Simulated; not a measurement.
Consider AlH3 (R-3c).

The structure is trigonal, space group R-3c (No. 167). The conventional cell has a = 4.449 Å, b = 4.449 Å, c = 11.804 Å, α = 90.00°, β = 90.00°, γ = 120.00°. Al has 6 H at 1.72 Å nearest. Nearest to H lie 2 Al at 1.72 Å. Farther neighbours are not listed.

```xyz
8
Lattice="2.2247 1.2844 3.9346 -2.2247 1.2844 3.9346 0.0000 -2.5688 3.9346" Properties=species:S:1:pos:R:3 pbc="T T T"
Al    0.0000    0.0000    0.0000
Al    0.0000    0.0000    5.9019
H     0.5695    1.2844    6.8855
H    -1.3971   -0.1490    6.8855
H     0.8276   -1.1354    6.8855
H    -0.5695   -1.2844    4.9182
H     1.3971    0.1490    4.9182
H    -0.8276    1.1354    4.9182
```

The cell and positions come from the Crystallography Open Database and are kept as given unless a step says otherwise. PAW set soft_2, made with PBE.

Gaps computed with an electronic-structure code without a self-energy: r2SCAN 2.94 eV and PBE0 4.12 eV.

Q: What gap should G0W0 on r2SCAN give (4×4×4 mesh, 605 empty bands, screening to 250 eV, default PAW files)?

About 4.83 eV: on its mesh the run moves the gap from 2.97 eV by +1.88 eV, and the mesh misses the edges by 0.02 eV. Among the scalar-relativistic levels given, PBE0 is nearest (−0.71 eV). Bands and cutoff are finite, so the gap is not at the basis limit. The miss can reach some tenths of an eV and take either sign; the mesh is an error of its own.

Run times and hardware (AlH3, 8 atoms), all on 1 × NVIDIA H100 80GB HBM3 (shared by up to 3 runs) with 3 threads of AMD EPYC 7R13 (Zen 3), shared host:

| run | level | k-mesh | cutoff | empty bands | screening cutoff | frequencies | wall time |
| --- | --- | --- | --- | --- | --- | --- | --- |
| SCF and bands | r2SCAN | 6×6×6 | 500 eV | – | – | – | 8.7 s |
| G0W0 | r2SCAN | 4×4×4 | 500 eV | 605 | 250 eV | contour deformation | 17 s |
| SCF and bands | PBE0 | 4×4×4 | 420 eV | – | – | – | 11 s |

[Paths, hosts, dates, memory and timing lines, banners, echoed tables and standing remarks are left out of the program output.]

[Logs are printed without paths, hosts, clocks, repeated set-up lines and the standing remarks that a program may print on its own settings, such as how far it seeks lower states.]

[Runs of the session that timed out or met a known fault of the program may be left out.]

[Cells called generated may have been cut or substituted from an entry of the Crystallography Open Database or the Materials Project.]

[Hosts, paths, dates, database ids (printed as entryN), source tags and the programs' standing remarks are cut or masked in the printed files.]
